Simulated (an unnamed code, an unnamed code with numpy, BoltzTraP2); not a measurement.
# How the level of theory moves the band edges of GaN, part 2 of 2

Wanted: gap, extrema and masses of GaN under several levels of theory at one cell.

unnamed code; DFT PBEsol, scalar-relativistic, plane waves, PAW (the session's first sound run).

So far, gap on the ground-state mesh (eV): step 2 (run at the given cell, PBEsol) 1.66; step 5 (LDA, smearing width 0.01 eV, other band count) 1.73; step 6 (PBE, smearing width 0.01 eV) 1.72; step 7 (PBE, smearing width 0.01 eV, other band count) 1.72; step 8 (r2SCAN, cutoff 500 eV, smearing width 0.01 eV) 2.13.

### 9. Effective masses, r2SCAN

Level of this step: DFT r2SCAN, scalar-relativistic, plane waves, PAW (unnamed code).

The geometry of step 7 again, with the functional and the cutoff changed.

Input file input.yaml:

```yaml
crystal:
  lattice:
    - [0.0, 2.253501, 2.253501]
    - [2.253501, 0.0, 2.253501]
    - [2.253501, 2.253501, 0.0]
  atoms:
    - { symbol: Ga, position: [0.0, 0.0, 0.0] }
    - { symbol: "N", position: [0.25, 0.25, 0.25] }
kpoints:
  mp_grid: { grid: [10, 10, 10] }
hamiltonian:
  xc: r2scan
scf:
  occupations: { method: gaussian, width: 0.01 }
  n_extra_bands: 8
output:
  eigenvalues: true
  eigenstates:
    kpoints:
      - [0.0, 0.0, 0.0]
      - [0.0, 0.002869247, 0.002869247]
      - [0.002869247, 0.0, 0.002869247]
      - [0.002869247, 0.002869247, 0.0]
      - [0.002028864, 0.002028864, 0.004057727]
      - [-0.002028864, 0.002028864, 0.0]
      - [0.002028864, 0.004057727, 0.002028864]
      - [-0.002028864, 0.0, 0.002028864]
      [... 98 more points cut here ...]
checkpoint:
  read: start.run
  write: ck
  compress: false
  write_wavefunctions: false
  write_every: 100000
```

The cutoff isn't typed and follows the default for these files.

Run with:

```bash
> dft run input.yaml --threads 4 --pin off --max-ram 9216MiB --backend cpu --events-out ev --progress --plain --runs-dir out
```

Numbers of over 12 decimals in the logs are rounded to 6 here.

The log of the run:

```text
[...]
Crystal: 2 atoms, lattice volume = 22.888 Å³
Basis set: ecut = 500 eV, 561 PW (Γ), exchange–correlation on 96×96×96 points (64 copies of the dense FFT grid, shifted against one another)
Bands: 17, of which v1, the nominal top of the filled ones, is band 9 counted from 1 (8 counted from 0)
Symmetry: 24 space group operations
[...]
k-points: 47 of 1000 (time reversal used)
[...]
--- Band table (eV; the first three rows and the last of 47) ---
  k-point 0: bands = [... 5 lower, -4.1752, 9.3741, 9.3741, 9.3741, 11.5016, 20.3967, 20.3967, 20.3967, ... 4 higher]
  k-point 1: bands = [... 5 lower, -4.1764, 8.2807, 9.2649, 9.2649, 12.3555, 19.8971, 20.5664, 20.5664, ... 4 higher]
  k-point 2: bands = [... 5 lower, -4.1750, 6.4154, 8.9956, 8.9956, 13.4957, 19.1136, 20.8287, 20.8287, ... 4 higher]
  k-point 46: bands = [... 5 lower, -2.3913, 3.5584, 5.6877, 5.7575, 15.6940, 18.2970, 20.8134, 21.3409, ... 4 higher]
[key lines of the parts left out:]
SCF converged after 2 iterations
Free energy (F): -4176.372593 eV
Fermi energy:    10.437863 eV
```

Run time: 1.8 s. Hardware: 4 threads of Intel Xeon Platinum 8488C (Sapphire Rapids), shared host; peak memory 0.39 GiB; 5.9 s of CPU time.

Numbers from this step:

```yaml
gap: 2.127 eV
gap_on_the_ground_state_mesh: 2.127 eV
direct_gap_on_the_ground_state_mesh: 2.127 eV
least_direct_gap_at_the_extrema: 2.127 eV
```

Principal masses from central differences at 0.008 and 0.03 1/Å; none where several bands meet, where no mass tensor could be fitted or where the gap at the point is too small for a parabola. Band extrema:

```
      band  point  k1  k2  k3  valleys in the zone  degeneracy  E - E_VBM (eV)  direct gap there (eV)  m1 (m_e)  m2 (m_e)  m3 (m_e)  DOS mass of one valley (m_e)  conductivity mass (m_e)  non-parabolicity (1/eV)
conduction      Γ   0   0   0                    1           1           2.127                  2.127     0.168     0.168     0.168                         0.168                    0.168                        -
   valence      Γ   0   0   0                    1           3               0                  2.127         -         -         -                             -                        -                        -
```

The gap goes from 1.66 eV at the first level to 2.13 eV.

### 10. Self-consistent run, PBEsol with spin–orbit coupling

This step: DFT PBEsol, spin-orbit coupling, plane waves, PAW (unnamed code).

input.yaml, the sections that differ from step 9:

```yaml
hamiltonian:
  xc: pbesol
  pseudopotentials: { kind: paw_fr }
scf:
  occupations: { method: gaussian, width: 0.01 }
output:
  forces: true
  stress: true
  eigenvalues: true
  populations: true
magnetization:
  noncollinear: true
  spin_orbit: true
# crystal, kpoints: as in step 9
# checkpoint: removed
```

The log of the run:

```text
[...]
non-collinear run that drives no moment, with spin-orbit: no starting moment large enough to seed its density (crystal.atoms[].spin), no starting occupations that ask for one, no magnetisation constraint and no magnetic field, so the semilocal B_xc is pinned to zero
Crystal: 2 atoms, lattice volume = 22.888 Å³
[...]
k-point 2: bands = [... 14 lower, 9.1281, 9.1281, 9.1384, 9.1491, 13.1108, 13.1108, 18.4224, 18.4224, ... 4 higher]
  k-point 46: bands = [... 14 lower, 5.8344, 5.8644, 5.9035, 5.9250, 15.2255, 15.2302, 17.6539, 17.6618, ... 4 higher]
--- Löwdin populations: 2 sites ---
  site symbol       q [e]
     0     Ga     12.2684
     1      N      5.6961
  spilling = 0.001971 (of n_electrons = 18.000000)
[key lines of the parts left out:]
SCF converged after 7 iterations
Magnetization: |M| = 0.0000 μB,  M = (+0.0000, +0.0000, +0.0000) μB
Free energy (F): -4122.911011 eV
Fermi energy:    10.343662 eV
P = ⅓ Tr σ = -1.1304 GPa (-11.304 kbar)
```

Run time: 2.1 s. Hardware: 4 threads; peak memory 0.49 GiB; 6.8 s of CPU time.

This step gave:

| Item | Value |
| --- | --- |
| free energy | -4122.9110 eV |
| pressure | -1.130 GPa |
| energy per atom | -2061.4555 eV |
| gap on the ground-state mesh | 1.661 eV |
| direct gap on the ground-state mesh | 1.661 eV |

Between step 4 and this run (PBEsol spin-orbit) the value for the gap on the ground-state mesh moves from 1.73 eV to 1.66 eV.

### 11. Curvature at the band edges, PBEsol with spin–orbit coupling

input.yaml, the sections that differ from step 10:

```yaml
scf:
  occupations: { method: gaussian, width: 0.01 }
  n_extra_bands: 16
output:
  eigenvalues: true
  eigenstates:
    kpoints:
      - [0.0, 0.0, 0.0]
      - [0.0, 0.002869247, 0.002869247]
      - [0.002869247, 0.0, 0.002869247]
      - [0.002869247, 0.002869247, 0.0]
      - [0.002028864, 0.002028864, 0.004057727]
      - [-0.002028864, 0.002028864, 0.0]
      - [0.002028864, 0.004057727, 0.002028864]
      - [-0.002028864, 0.0, 0.002028864]
      [... 98 more points cut here ...]
checkpoint:
  read: start.run
  write: ck
  compress: false
  write_wavefunctions: false
  write_every: 100000
# crystal, kpoints, hamiltonian, magnetization: as in step 10
```

The log of the run:

```text
[...]
Crystal: 2 atoms, lattice volume = 22.888 Å³
Basis set: ecut = 420 eV, 459 PW (Γ)
Bands: 34, of which v1, the nominal top of the filled ones, is band 18 counted from 1 (17 counted from 0)
Symmetry: 24 space group operations + 24 with time reversal
[...]
k-points: 47 of 1000 (time reversal used)
[...]
k-point 0: bands = [... 14 lower, 9.5131, 9.5131, 9.5131, 9.5131, 11.1741, 11.1741, 19.4915, 19.4915, ... 12 higher]
  k-point 1: bands = [... 14 lower, 9.3967, 9.3967, 9.4036, 9.4104, 12.0395, 12.0395, 19.1767, 19.1767, ... 12 higher]
  k-point 2: bands = [... 14 lower, 9.1281, 9.1281, 9.1383, 9.1491, 13.1108, 13.1108, 18.4224, 18.4224, ... 12 higher]
  k-point 46: bands = [... 14 lower, 5.8344, 5.8644, 5.9035, 5.9249, 15.2255, 15.2302, 17.6539, 17.6617, ... 12 higher]
[key lines of the parts left out:]
SCF converged after 2 iterations
Magnetization: |M| = 0.0000 μB,  M = (+0.0000, +0.0000, +0.0000) μB
Free energy (F): -4122.911011 eV
Fermi energy:    10.343645 eV
```

Elapsed: 4.6 s, on 4 threads; peak memory 0.47 GiB; 17 s of CPU time.

Numbers from this step:

| Item | Value |
| --- | --- |
| gap | 1.661 eV |
| valence splittings | 0.0121 eV below the top, at the valence-band maximum |
| split-off energy at Γ | 0.0121 eV |
| least direct gap at the extrema | 1.661 eV |

Principal masses from central differences at 0.008 and 0.03 1/Å; none where several bands meet, where no mass tensor could be fitted or where the gap at the point is too small for a parabola. Band extrema:

```
      band  point  k1  k2  k3  valleys in the zone  degeneracy  E - E_VBM (eV)  direct gap there (eV)  m1 (m_e)  m2 (m_e)  m3 (m_e)  DOS mass of one valley (m_e)  conductivity mass (m_e)  non-parabolicity (1/eV)
conduction      Γ   0   0   0                    1           2           1.661                  1.661     0.151     0.151     0.151                         0.151                    0.151                        -
   valence      Γ   0   0   0                    1           4               0                  1.661         -         -         -                             -                        -                        -
```

The gap goes from 1.66 eV at the first level to 1.66 eV, with spin–orbit coupling as the only change.

### 12. Self-consistent run, r2SCAN with spin–orbit coupling

The same cell under r2SCAN with spin–orbit coupling, with the cutoff that its files recommend.

This step: DFT r2SCAN, spin-orbit coupling, plane waves, PAW (unnamed code).

input.yaml, the sections that differ from step 11:

```yaml
hamiltonian:
  xc: r2scan
  pseudopotentials: { kind: paw_fr }
scf:
  occupations: { method: gaussian, width: 0.01 }
output:
  forces: true
  stress: true
  eigenvalues: true
  populations: true
# crystal, kpoints, magnetization: as in step 11
# checkpoint: removed
```

The log of the run:

```text
[...]
Crystal: 2 atoms, lattice volume = 22.888 Å³
Basis set: ecut = 500 eV, 561 PW (Γ), exchange–correlation on 96×96×96 points (64 copies of the dense FFT grid, shifted against one another)
Bands: 26, of which v1, the nominal top of the filled ones, is band 18 counted from 1 (17 counted from 0)
Symmetry: 24 space group operations + 24 with time reversal
[...]
k-point 2: bands = [... 14 lower, 8.9881, 8.9881, 8.9968, 9.0077, 13.4956, 13.4956, 19.1073, 19.1073, ... 4 higher]
  k-point 46: bands = [... 14 lower, 5.6733, 5.6818, 5.7463, 5.7861, 15.6918, 15.6954, 18.2939, 18.3013, ... 4 higher]
--- Löwdin populations: 2 sites ---
  site symbol       q [e]
     0     Ga     12.1919
     1      N      5.7687
  spilling = 0.002188 (of n_electrons = 18.000000)
[key lines of the parts left out:]
SCF converged after 8 iterations
Magnetization: |M| = 0.0000 μB,  M = (+0.0000, +0.0000, +0.0000) μB
Free energy (F): -4173.878878 eV
Fermi energy:    10.439687 eV
P = ⅓ Tr σ = -1.1956 GPa (-11.956 kbar)
```

Elapsed: 4.1 s, on 4 threads; peak memory 0.57 GiB; 14 s of CPU time.

This step gave:

```
free energy                         : -4173.8789 eV
pressure                            : -1.196 GPa
energy per atom                     : -2086.9394 eV
gap on the ground-state mesh        : 2.125 eV
direct gap on the ground-state mesh : 2.125 eV
```

Against step 10 (now r2SCAN spin-orbit and cutoff 500 eV), the gap on the ground-state mesh goes from 1.66 to 2.12 eV and the pressure goes from -1.13 GPa to -1.20 GPa. The first move goes the expected way: in the generalised Kohn-Sham scheme the meta-GGA's τ-dependent potential widens gaps.

### 13. Curvature at the band edges, r2SCAN with spin–orbit coupling

Against step 11, at the same geometry, the functional and the cutoff change.

input.yaml, the sections that differ from step 12:

```yaml
scf:
  occupations: { method: gaussian, width: 0.01 }
  n_extra_bands: 16
output:
  eigenvalues: true
  eigenstates:
    kpoints:
      - [0.0, 0.0, 0.0]
      - [0.0, 0.002869247, 0.002869247]
      - [0.002869247, 0.0, 0.002869247]
      - [0.002869247, 0.002869247, 0.0]
      - [0.002028864, 0.002028864, 0.004057727]
      - [-0.002028864, 0.002028864, 0.0]
      - [0.002028864, 0.004057727, 0.002028864]
      - [-0.002028864, 0.0, 0.002028864]
      [... 98 more points cut here ...]
checkpoint:
  read: start.run
  write: ck
  compress: false
  write_wavefunctions: false
  write_every: 100000
# crystal, kpoints, hamiltonian, magnetization: as in step 12
```

The log of the run:

```text
[...]
Crystal: 2 atoms, lattice volume = 22.888 Å³
Basis set: ecut = 500 eV, 561 PW (Γ), exchange–correlation on 96×96×96 points (64 copies of the dense FFT grid, shifted against one another)
Bands: 34, of which v1, the nominal top of the filled ones, is band 18 counted from 1 (17 counted from 0)
Symmetry: 24 space group operations + 24 with time reversal
[...]
k-point 0: bands = [... 14 lower, 9.3774, 9.3774, 9.3774, 9.3774, 11.5020, 11.5020, 20.1816, 20.1816, ... 12 higher]
  k-point 1: bands = [... 14 lower, 9.2600, 9.2600, 9.2658, 9.2726, 12.3556, 12.3556, 19.8664, 19.8664, ... 12 higher]
  k-point 2: bands = [... 14 lower, 8.9881, 8.9881, 8.9968, 9.0077, 13.4956, 13.4956, 19.1073, 19.1073, ... 12 higher]
  k-point 46: bands = [... 14 lower, 5.6733, 5.6818, 5.7463, 5.7861, 15.6918, 15.6954, 18.2939, 18.3013, ... 12 higher]
[key lines of the parts left out:]
SCF converged after 2 iterations
Magnetization: |M| = 0.0000 μB,  M = (+0.0000, +0.0000, +0.0000) μB
Free energy (F): -4173.878878 eV
Fermi energy:    10.439719 eV
```

It took 8.2 s on 4 threads; peak memory 0.56 GiB; 30 s of CPU time.

Numbers from this step:

```yaml
gap: 2.124 eV
valence_splittings: 0.0107 eV below the top, at the valence-band maximum
split_off_energy_at_gamma: 0.0107 eV
least_direct_gap_at_the_extrema: 2.124 eV
```

Principal masses from central differences at 0.008 and 0.03 1/Å; none where several bands meet, where no mass tensor could be fitted or where the gap at the point is too small for a parabola. Band extrema:

```
      band  point  k1  k2  k3  valleys in the zone  degeneracy  E - E_VBM (eV)  direct gap there (eV)  m1 (m_e)  m2 (m_e)  m3 (m_e)  DOS mass of one valley (m_e)  conductivity mass (m_e)  non-parabolicity (1/eV)
conduction      Γ   0   0   0                    1           2           2.124                  2.124     0.168     0.168     0.168                         0.168                    0.168                        -
   valence      Γ   0   0   0                    1           4               0                  2.124         -         -         -                             -                        -                        -
```

The gap goes from 1.66 eV at the first level to 2.12 eV.

### 14. The levels side by side

This step: a comparison of the levels above (unnamed code with numpy post-processing).

Conductivity masses. Electrons: from the curvature at the edge. Holes: thermal values at 300 K, over all valleys and branches. CPU times add up the ground-state, band and mass runs of each level on shared hosts; where the first level's ground state is a relaxation, they do not compare like with like.

```
                           level  gap (eV)  VBM  CBM  electron conductivity mass (mₑ)  hole conductivity mass (mₑ)  CPU (s)
                     PBEsol, PAW     1.665    Γ    Γ                            0.151                        0.903       16
                        LDA, PAW     1.732    Γ    Γ                            0.159                        0.912       15
                        PBE, PAW     1.717    Γ    Γ                            0.155                        0.926       13
                     r2SCAN, PAW     2.127    Γ    Γ                            0.168                        0.933       20
PBEsol, spin-orbit coupling, PAW     1.661    Γ    Γ                            0.151                        0.988       51
r2SCAN, spin-orbit coupling, PAW     2.124    Γ    Γ                            0.168                        0.975       87
```

### 15. Results

| Quantity | Value |
| --- | --- |
| PBEsol, PAW | gap 1.66 eV, Γ to Γ, electron conductivity mass 0.151 mₑ |
| LDA, PAW | gap 1.73 eV, Γ to Γ, electron conductivity mass 0.159 mₑ |
| PBE, PAW | gap 1.72 eV, Γ to Γ, electron conductivity mass 0.155 mₑ |
| r2SCAN, PAW | gap 2.13 eV, Γ to Γ, electron conductivity mass 0.168 mₑ |
| PBEsol, spin-orbit coupling, PAW | gap 1.66 eV, Γ to Γ, electron conductivity mass 0.151 mₑ |
| r2SCAN, spin-orbit coupling, PAW | gap 2.12 eV, Γ to Γ, electron conductivity mass 0.168 mₑ |

**Reading.** The electron mass stays between 0.151 and 0.168 mₑ. At the common cell the levels leave pressures from -6.5 to 5.0 GPa; each relaxed on its own would give another gap. Spin–orbit coupling changes the gap by 0.00 eV. The widest gap comes from a level without spin–orbit coupling, which acts on the edges that have heavy-atom p or d character. Every level here is semilocal, and such functionals tend to give gaps that are too small, so their spread is no measure of the error. All levels share one cell, so the differences come from the level of theory, with the cutoffs and files that go with it.

[Launcher and loader lines and one remark on files are left out of these logs.]

[Logs are printed without paths, hosts, clocks, repeated set-up lines and the standing remarks that a program may print on its own settings, such as how far it seeks lower states.]

[Hosts, paths, dates, database ids (printed as entryN), source tags and the programs' standing remarks are cut or masked in the printed files.]
